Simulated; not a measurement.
AlN (F-43m): how ε∞ follows the gap

The empty bands of AlN (F-43m) are shifted up rigidly by Δ, and ε∞ is computed for each shift.

Cell: a, b, c = 3.089, 3.089, 3.089 Å (primitive vectors), 2 atoms.

Method: PBE, independent particles, k-mesh 10×10×10 with interpolation inside its cells, Gaussian parameter 0.1 eV.

Launch of the response step: `dft run input.yaml --threads 4 --pin off --max-ram 8192MiB --backend cpu --events-out ev --progress --plain --runs-dir out`. The series took 10 s in all, on 4 threads of Intel(R) Xeon(R) Platinum 8488C (Sapphire Rapids) (shared host).

| Δ (eV) | ε∞ |
| --- | --- |
| 0.00 | 4.727 |
| 0.40 | 4.562 |
| 0.80 | 4.413 |
| 1.20 | ? |
| 1.60 | 4.152 |
| 2.00 | 4.037 |

With one effective transition at E₀ and fixed dipole strength, ε∞ − 1 = A/(E₀ + Δ), so 1/(ε∞ − 1) is linear in Δ.

Working, on the rows shown:

| x = Δ (eV) | y = 1/(ε∞ − 1) |
| --- | --- |
| 0 | 0.268312 |
| 0.4 | 0.280741 |
| 0.8 | 0.292997 |
| 1.6 | 0.317259 |
| 2 | 0.329272 |

Means: x̄ = 0.96, ȳ = 0.29772. Σ(x − x̄)(y − ȳ) = 0.08381, Σ(x − x̄)² = 2.752. Slope = 0.08381 / 2.752 = 0.03046; intercept = ȳ − slope · x̄ = 0.26848. Turned back into ε∞, the line misses the rows shown by at most 0.0023.

Q: What does the fit predict for the withheld row, and how well does it do?

A: At x = 1.2 the line gives y = 0.30503, that is 4.278. The run gave 4.277, so the interpolation is off by 0.0014, 0.2 % of the range in the table.

Refitted with all rows, the slope is 0.03047 and the intercept 0.26849. These give E₀ = intercept/slope = 8.8 eV, far above the least direct gap of 4.19 eV: most of the screening comes from transitions well over the edge. Over the first step ε∞ falls by 9 % per eV. Excitons are left out and so are local fields; PBE gaps are as a rule too small.
